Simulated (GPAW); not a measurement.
# Sn K ELNES/XANES of SnP (I4mm) from DFT, part 3 of 3

How does the Sn K edge of SnP (I4mm) move when the bonds are compressed or stretched?

GPAW 26.7.0; X-ray absorption from dipole matrix elements to empty bands, plane-wave PAW LDA.

So far. Step 4 (Spectrum with XCH, Sn atom 1): The energy difference (zero at 29256 eV) isn't read as a photon energy: for so heavy an absorber the terms left out (the hole's spin, the functional's error) amount to tens of eV or more. Step 6 (Spectrum with XCH, Sn atom 1): The scaled spectrum changes by 1 % r.m.s. The highest intensity below 24 eV stays at 4.4 eV.

### Step 8. Spectrum with XCH, Sn atom 1

Shorter bonds are expected to push antibonding states and scattering resonances up, and longer ones down; the cell is scaled to test that.

Changed against the first core-hole run: volume scale from 1 to 1.06.

Contents of xas.py:

```python
import numpy as np
from ase import Atoms
from ase.parallel import parprint, paropen
from gpaw import GPAW, PW, FermiDirac, Mixer, MixerDif, setup_paths
from gpaw.test import gen
setup_paths.insert(0, '.')
gen('Sn', name='fch1s', xcname='LDA', corehole=(1, 0, 1), write_xml=True)
from gpaw.mpi import world
world.barrier()

atoms = Atoms('Sn4P4',
    cell=[[3.90613672, -3.90613672, 0],
     [-3.90613672, -3.90613672, 0],
     [0, 3.90613672, -6.07995126]],
    scaled_positions=[[0, 0, 0],
     [0.75, 0.25, 0.5],
     [0.5, 0.5, 0],
     [0.25, 0.75, 0.5],
     [0.786, 0.786, 0.572],
     [0.536, 0.036, 0.072],
     [0.286, 0.286, 0.572],
     [0.036, 0.536, 0.072]],
    pbc=True)
atoms.calc = calc = GPAW(legacy_gpaw=True, mode=PW(430), xc='LDA', setups={0: 'fch1s'},
    kpts={'size': (5, 5, 5), 'gamma': True}, occupations=FermiDirac(0.1),
    charge=-1, mixer=Mixer(0.1, 5, 50), maxiter=150,
    convergence={'density': 0.0001}, txt='scf.txt')
energy = atoms.get_potential_energy() + calc.get_reference_energy()
ef = calc.get_fermi_level()
out = dict(energy=energy, fermi=ef, forces=atoms.get_forces().tolist())
parprint(f'all-electron energy {energy:.4f} eV, Fermi level {ef:.4f} eV')
ev = np.array([[calc.get_eigenvalues(k, s) for k in range(len(calc.get_ibz_k_points()))] for s in range(calc.get_number_of_spins())])
out['homo'], out['lumo'], out['counts'] = ev[ev < ef].max(), ev[ev > ef].min(), sorted(set((ev < ef).sum((0, 2)).tolist()))
out['filled'] = (ev[:, 0] < ef).sum(1).tolist()

from ase.units import Ha
from gpaw.xas import dipole_matrix_elements
nb = int(calc.get_number_of_electrons() / 2) + 113
top, nb = nb, nb + 8 + nb // 12
nscf = calc.fixed_density(kpts={'size': (5, 5, 5), 'gamma': True}, nbands=nb,
    convergence={'bands': top, 'eigenstates': 1e-5}, maxiter=60, txt='nscf.txt')
cell = atoms.cell.array
ops = [cell.T @ U.T @ np.linalg.inv(cell.T) for U in nscf.wfs.kd.symmetry.op_scc]
E = np.arange(-6, 34, 0.1)
fwhm = np.interp(E, [4, 25], [8.49, 8.49])
Y, X, zero, highest = 0, 0, 1e9, 1e9
for spin in range(nscf.get_number_of_spins()):
    wfs = nscf.wfs
    A = dipole_matrix_elements(wfs.setups[0])
    eps = np.zeros((wfs.kd.nibzkpts, nb))
    d = np.zeros((3, A.shape[1], wfs.kd.nibzkpts, nb), complex)
    for kpt in wfs.kpt_u:
        if kpt.s == spin and 0 in kpt.P_ani:
            eps[kpt.k] = kpt.eps_n * Ha
            d[:, :, kpt.k] = (kpt.weight * wfs.nspins / 2) ** 0.5 * np.inner(A, kpt.P_ani[0])
    world.sum(eps)
    world.sum(d)
    T = np.einsum('amkn,bmkn->abkn', d, d.conj()).real
    T = sum(np.einsum('ai,ijkn,bj->abkn', R, T, R) for R in ops) / len(ops)
    empty = eps > ef
    zero, highest = min(zero, eps[empty].min()), min(highest, eps[:, top - 1].min())
    lines = [(eps, T, empty)] if spin == 0 else lines + [(eps, T, empty)]
for eps, T, empty in lines:
    f = np.einsum('aakn->akn', T).reshape(3, -1)
    x = eps.ravel() - zero
    w = np.interp(x, E, fwhm) / 2.35482
    g = np.exp(-0.5 * ((E[:, None] - x) / w) ** 2) / (w * (2 * np.pi) ** 0.5)
    Y = Y + (f * empty.ravel()) @ g.T
    X = X + (f * ~empty.ravel()) @ g.T
out.update(E=E.round(2).tolist(), xas=Y.tolist(), xes=X.tolist(), zero=zero, valid=highest - zero, nk=len(eps), nb=nb)
for i in range(0, len(E), 10):
    parprint(f'{E[i]:7.2f}', *(f'{v:10.3e}' for v in Y[:, i]))
import json
with paropen('out.json', 'w') as f:
    json.dump(out, f)
```

The run is started by

```sh
> OMP_NUM_THREADS=1 mpirun -n 2 gpaw python xas.py
```

Numbers of over 12 decimals in the logs are rounded to 6 here.

Log:

```text
Input parameters:
  charge: -1
  convergence: {density: 0.0001}
  kpts: {gamma: True,
         size: (5, 5, 5)}
  maxiter: 150
  mixer: {backend: pulay,
          beta: 0.1,
          method: separate,
          nmaxold: 5,
          weight: 50}
  mode: {ecut: 430.0,
         name: pw}
  occupations: {fixmagmom: False,
                name: fermi-dirac,
                width: 0.1}
  setups: {0: fch1s}

Initialize ...

[...]
warnings.warn('Using symmetrized grid: ({},{},{}).\n'.format(*N_c))
<dir> UserWarning: Initial realspace grid (27,27,35) inconsistent with symmetries.
  warnings.warn(
<dir> UserWarning: Using symmetrized grid: (35,35,35).

  warnings.warn('Using symmetrized grid: ({},{},{}).\n'.format(*N_c))
all-electron energy -679339.8004 eV, Fermi level 6.6601 eV
[...]
32.00  1.445e-08  1.445e-08  1.177e-08
  33.00  1.396e-08  1.396e-08  1.086e-08
[key lines of the parts left out:]
Converged after 14 iterations.
Dipole moment: (0.000000, -3.021159, 15.145546) |e|*Ang
Free energy:    -51.592179
Fermi level: 6.66006
```

Elapsed: 4.3 min, on 2 MPI ranks of Arm Neoverse V1, shared host; peak memory 0.45 GiB.

| E (eV) | first run | this run |
| --- | --- | --- |
| -2.0 | 0.49 | 0.50 |
| -1.0 | 0.66 | 0.68 |
| 0.0 | 0.83 | 0.85 |
| 1.0 | 0.99 | 1.02 |
| 2.0 | 1.12 | 1.15 |
| 3.0 | 1.20 | 1.24 |
| 4.0 | 1.24 | 1.27 |
| 5.0 | 1.24 | 1.26 |
| 6.0 | 1.21 | 1.22 |
| 7.0 | 1.16 | 1.15 |
| 8.0 | 1.10 | 1.08 |
| 9.0 | 1.04 | 1.02 |
| 10.0 | 0.99 | 0.97 |
| 11.0 | 0.95 | 0.93 |
| 12.0 | 0.92 | 0.90 |
| 13.0 | 0.90 | 0.89 |
| 14.0 | 0.88 | 0.87 |
| 15.0 | 0.87 | 0.86 |
| 16.0 | 0.86 | 0.85 |
| 17.0 | 0.84 | 0.83 |
| 18.0 | 0.82 | 0.82 |
| 19.0 | 0.81 | 0.80 |
| 20.0 | 0.79 | 0.79 |
| 21.0 | 0.78 | 0.78 |
| 22.0 | 0.77 | 0.78 |
| 23.0 | 0.77 | 0.79 |
| 24.0 | 0.78 | 0.79 |
| 25.0 | 0.79 | 0.80 |
| 26.0 | 0.79 | 0.81 |
| 27.0 | 0.80 | 0.82 |
| 28.0 | 0.81 | 0.82 |
| 29.0 | 0.81 | 0.82 |
| 30.0 | 0.80 | 0.81 |

Against the first run the r.m.s. difference is 2 %. The highest intensity below 24 eV goes from 4.4 eV (1.25) to 4.2 eV (1.27).

The photon energy of the zero moves by -0.08 eV.

### Step 9. Supercell without a hole, the energy reference

The cell changes for the next run, so it gets a reference energy of its own.

The cell differs from the one that the last finished run ended in (a 5.524 → 5.576 Å, b 5.524 → 5.576 Å, c 7.227 → 7.294 Å).

Contents of scf.py:

```python
import numpy as np
from ase import Atoms
from ase.parallel import parprint, paropen
from gpaw import GPAW, PW, FermiDirac, Mixer, MixerDif, setup_paths
from gpaw.test import gen
setup_paths.insert(0, '.')
gen('Sn', name='nch1s', xcname='LDA', corehole=(1, 0, 0), write_xml=True)
from gpaw.mpi import world
world.barrier()

atoms = Atoms('Sn4P4',
    cell=[[3.94264479, -3.94264479, 0],
     [-3.94264479, -3.94264479, 0],
     [0, 3.94264479, -6.13677653]],
    scaled_positions=[[0, 0, 0],
     [0.75, 0.25, 0.5],
     [0.5, 0.5, 0],
     [0.25, 0.75, 0.5],
     [0.786, 0.786, 0.572],
     [0.536, 0.036, 0.072],
     [0.286, 0.286, 0.572],
     [0.036, 0.536, 0.072]],
    pbc=True)
atoms.calc = calc = GPAW(legacy_gpaw=True, mode=PW(430), xc='LDA', setups={0: 'nch1s'},
    kpts={'size': (5, 5, 5), 'gamma': True}, occupations=FermiDirac(0.1),
    charge=0, mixer=Mixer(0.1, 5, 50), maxiter=150,
    convergence={'density': 0.0001}, txt='scf.txt')
energy = atoms.get_potential_energy() + calc.get_reference_energy()
ef = calc.get_fermi_level()
out = dict(energy=energy, fermi=ef, forces=atoms.get_forces().tolist())
parprint(f'all-electron energy {energy:.4f} eV, Fermi level {ef:.4f} eV')
ev = np.array([[calc.get_eigenvalues(k, s) for k in range(len(calc.get_ibz_k_points()))] for s in range(calc.get_number_of_spins())])
out['homo'], out['lumo'], out['counts'] = ev[ev < ef].max(), ev[ev > ef].min(), sorted(set((ev < ef).sum((0, 2)).tolist()))
out['filled'] = (ev[:, 0] < ef).sum(1).tolist()
import json
with paropen('out.json', 'w') as f:
    json.dump(out, f)
```

The run is started by

```sh
> OMP_NUM_THREADS=1 mpirun -n 2 gpaw python scf.py
```

Log:

```text
Input parameters:
  convergence: {density: 0.0001}
  kpts: {gamma: True,
         size: (5, 5, 5)}
  maxiter: 150
  mixer: {backend: pulay,
          beta: 0.1,
          method: separate,
          nmaxold: 5,
          weight: 50}
  mode: {ecut: 430.0,
         name: pw}
  occupations: {fixmagmom: False,
                name: fermi-dirac,
                width: 0.1}
  setups: {0: nch1s}

Initialize ...

[...]
<dir> UserWarning: Initial realspace grid (27,27,35) inconsistent with symmetries.
  warnings.warn(
<dir> UserWarning: Using symmetrized grid: (35,35,35).

  warnings.warn('Using symmetrized grid: ({},{},{}).\n'.format(*N_c))
<dir> UserWarning: Initial realspace grid (27,27,35) inconsistent with symmetries.
  warnings.warn(
<dir> UserWarning: Using symmetrized grid: (35,35,35).

  warnings.warn('Using symmetrized grid: ({},{},{}).\n'.format(*N_c))
all-electron energy -708595.4386 eV, Fermi level 5.9648 eV
[key lines of the parts left out:]
Converged after 13 iterations.
Dipole moment: (0.000000, -2.883352, 15.228308) |e|*Ang
Free energy:    -42.700334
Fermi level: 5.96482
```

The job ended after 58 s (2 MPI ranks; peak memory 0.28 GiB).

Reference energy: -708595.439 eV with the cores included.

### Step 10. Spectrum with XCH, Sn atom 1

Shorter bonds are expected to push antibonding states and scattering resonances up, and longer ones down; the cell is scaled to test that.

Changed against the first core-hole run: volume scale from 1 to 1.09.

Edit xas.py of step 8 so:

```diff
@@ -11,5 +11,5 @@
 atoms = Atoms('Sn4P4',
-    cell=[[3.90613672, -3.90613672, 0],
-     [-3.90613672, -3.90613672, 0],
-     [0, 3.90613672, -6.07995126]],
+    cell=[[3.94264479, -3.94264479, 0],
+     [-3.94264479, -3.94264479, 0],
+     [0, 3.94264479, -6.13677653]],
     scaled_positions=[[0, 0, 0],
@@ -37,3 +37,3 @@
 from gpaw.xas import dipole_matrix_elements
-nb = int(calc.get_number_of_electrons() / 2) + 113
+nb = int(calc.get_number_of_electrons() / 2) + 116
 top, nb = nb, nb + 8 + nb // 12
```

The run is started by

```sh
> OMP_NUM_THREADS=1 mpirun -n 2 gpaw python xas.py
```

Log:

```text
Input parameters:
  charge: -1
  convergence: {density: 0.0001}
  kpts: {gamma: True,
         size: (5, 5, 5)}
  maxiter: 150
  mixer: {backend: pulay,
          beta: 0.1,
          method: separate,
          nmaxold: 5,
          weight: 50}
  mode: {ecut: 430.0,
         name: pw}
  occupations: {fixmagmom: False,
                name: fermi-dirac,
                width: 0.1}
  setups: {0: fch1s}

Initialize ...

[...]
warnings.warn('Using symmetrized grid: ({},{},{}).\n'.format(*N_c))
<dir> UserWarning: Initial realspace grid (27,27,35) inconsistent with symmetries.
  warnings.warn(
<dir> UserWarning: Using symmetrized grid: (35,35,35).

  warnings.warn('Using symmetrized grid: ({},{},{}).\n'.format(*N_c))
all-electron energy -679339.6241 eV, Fermi level 6.2885 eV
[...]
32.00  1.460e-08  1.460e-08  1.169e-08
  33.00  1.410e-08  1.410e-08  1.092e-08
[key lines of the parts left out:]
Converged after 16 iterations.
Dipole moment: (0.000000, -2.928850, 15.237464) |e|*Ang
Free energy:    -51.414526
Fermi level: 6.28853
```

Elapsed: 4.5 min, on 2 MPI ranks; peak memory 0.46 GiB; 8.9 min of CPU time.

| E (eV) | first run | this run |
| --- | --- | --- |
| -2.0 | 0.49 | 0.51 |
| -1.0 | 0.66 | 0.69 |
| 0.0 | 0.83 | 0.87 |
| 1.0 | 0.99 | 1.04 |
| 2.0 | 1.12 | 1.17 |
| 3.0 | 1.20 | 1.25 |
| 4.0 | 1.24 | 1.28 |
| 5.0 | 1.24 | 1.27 |
| 6.0 | 1.21 | 1.22 |
| 7.0 | 1.16 | 1.15 |
| 8.0 | 1.10 | 1.07 |
| 9.0 | 1.04 | 1.01 |
| 10.0 | 0.99 | 0.96 |
| 11.0 | 0.95 | 0.92 |
| 12.0 | 0.92 | 0.90 |
| 13.0 | 0.90 | 0.88 |
| 14.0 | 0.88 | 0.87 |
| 15.0 | 0.87 | 0.86 |
| 16.0 | 0.86 | 0.84 |
| 17.0 | 0.84 | 0.83 |
| 18.0 | 0.82 | 0.81 |
| 19.0 | 0.81 | 0.80 |
| 20.0 | 0.79 | 0.79 |
| 21.0 | 0.78 | 0.79 |
| 22.0 | 0.77 | 0.79 |
| 23.0 | 0.77 | 0.79 |
| 24.0 | 0.78 | 0.80 |
| 25.0 | 0.79 | 0.81 |
| 26.0 | 0.79 | 0.82 |
| 27.0 | 0.80 | 0.83 |
| 28.0 | 0.81 | 0.83 |
| 29.0 | 0.81 | 0.83 |
| 30.0 | 0.80 | 0.82 |

The scaled spectrum changes by 3 % r.m.s. The highest intensity below 24 eV goes from 4.4 eV (1.25) to 4.2 eV (1.28).

The photon energy of the zero moves by -0.11 eV.

### Step 11. The volumes side by side

| volume | nearest distance (Å) | shift of the zero (eV) | maximum 1 (eV above own zero) |
| --- | --- | --- | --- |
| 1 | 2.552 | +0.00 | 4.4 |
| 1.03 | 2.577 | -0.04 | 4.4 |
| 1.06 | 2.602 | -0.08 | 4.2 |
| 1.09 | 2.627 | -0.11 | 4.2 |

The curves, each shifted by its zero's change so that they share one photon-energy axis, counted from the zero at V × 1:

| E (eV) | V × 1 | V × 1.03 | V × 1.06 | V × 1.09 |
| --- | --- | --- | --- | --- |
| -2.0 | 0.49 | 0.50 | 0.52 | 0.53 |
| -1.0 | 0.66 | 0.67 | 0.69 | 0.71 |
| 0.0 | 0.83 | 0.84 | 0.87 | 0.89 |
| 1.0 | 0.99 | 1.00 | 1.03 | 1.05 |
| 2.0 | 1.12 | 1.13 | 1.16 | 1.18 |
| 3.0 | 1.20 | 1.22 | 1.24 | 1.26 |
| 4.0 | 1.24 | 1.26 | 1.27 | 1.28 |
| 5.0 | 1.24 | 1.25 | 1.26 | 1.26 |
| 6.0 | 1.21 | 1.21 | 1.21 | 1.21 |
| 7.0 | 1.16 | 1.15 | 1.15 | 1.14 |
| 8.0 | 1.10 | 1.09 | 1.08 | 1.07 |
| 9.0 | 1.04 | 1.03 | 1.02 | 1.00 |
| 10.0 | 0.99 | 0.98 | 0.97 | 0.95 |
| 11.0 | 0.95 | 0.94 | 0.93 | 0.92 |
| 12.0 | 0.92 | 0.91 | 0.90 | 0.89 |
| 13.0 | 0.90 | 0.89 | 0.88 | 0.88 |
| 14.0 | 0.88 | 0.88 | 0.87 | 0.87 |
| 15.0 | 0.87 | 0.86 | 0.86 | 0.85 |
| 16.0 | 0.86 | 0.85 | 0.85 | 0.84 |
| 17.0 | 0.84 | 0.84 | 0.83 | 0.83 |
| 18.0 | 0.82 | 0.82 | 0.82 | 0.81 |
| 19.0 | 0.81 | 0.80 | 0.80 | 0.80 |
| 20.0 | 0.79 | 0.79 | 0.79 | 0.79 |
| 21.0 | 0.78 | 0.78 | 0.78 | 0.79 |
| 22.0 | 0.77 | 0.78 | 0.78 | 0.79 |
| 23.0 | 0.77 | 0.78 | 0.79 | 0.79 |
| 24.0 | 0.78 | 0.79 | 0.79 | 0.80 |
| 25.0 | 0.79 | 0.79 | 0.80 | 0.81 |
| 26.0 | 0.79 | 0.80 | 0.81 | 0.82 |
| 27.0 | 0.80 | 0.81 | 0.82 | 0.83 |
| 28.0 | 0.81 | 0.82 | 0.82 | 0.83 |
| 29.0 | 0.81 | 0.81 | 0.82 | 0.83 |
| 30.0 | 0.80 | 0.81 | 0.81 | 0.82 |

### Step 12. Summary of results

- absorber and edge: Sn K, atom 1 of the ground-state input (counted from 1)
- surroundings: 1 P at 2.55 Å and 4 P at 2.74 Å (distorted square pyramidal, site symmetry 4mm)
- highest intensity below 24 eV: 4.4 eV above the zero, height 1.25

What this shows: From V × 1 to V × 1.09 the nearest distance grows by 0.074 Å and the zero moves by -0.11 eV. Above their own zero, the maxima move from 4.4 to 4.2 eV. The Sn K edge of atom 1, with 1 P at 2.55 Å and 4 P at 2.74 Å (distorted square pyramidal, site symmetry 4mm), has its highest intensity of the first 24 eV at 4.4 eV above the zero, 1.2 times the mean level of the first 20 eV (Gaussian full width 8.49 eV). The script folds with a Gaussian, whereas the core hole's own line is a Lorentzian, so the onset is too steep and the first peak too high. The primitive cell holds an odd number of electrons, so a spin-paired run has to come out metallic; that is right for a metal, but some such compounds are magnetic or distorted insulators. The holes are only 5.4 Å apart, so the shape is probably not converged with cell size; no larger cell was run here. The structure is a published determination, not relaxed.

[Banner, clock and machine lines of the logs are left out without a mark of their own.]

[Logs are printed without paths, hosts, clocks, repeated set-up lines and the standing remarks that a program may print on its own settings, such as how far it seeks lower states.]

[Hosts, paths, dates, database ids (printed as entryN), source tags and the programs' standing remarks are cut or masked in the printed files.]

[Lists of maxima count a maximum above −3 eV only where it reaches 4 % of the highest in the window and stands out from its surroundings by 2 % of it (1.5 % where it reaches 55 %); shoulders and weaker maxima are passed over, and of the rest the first, up to two pre-edge ones and the few strongest are named.]
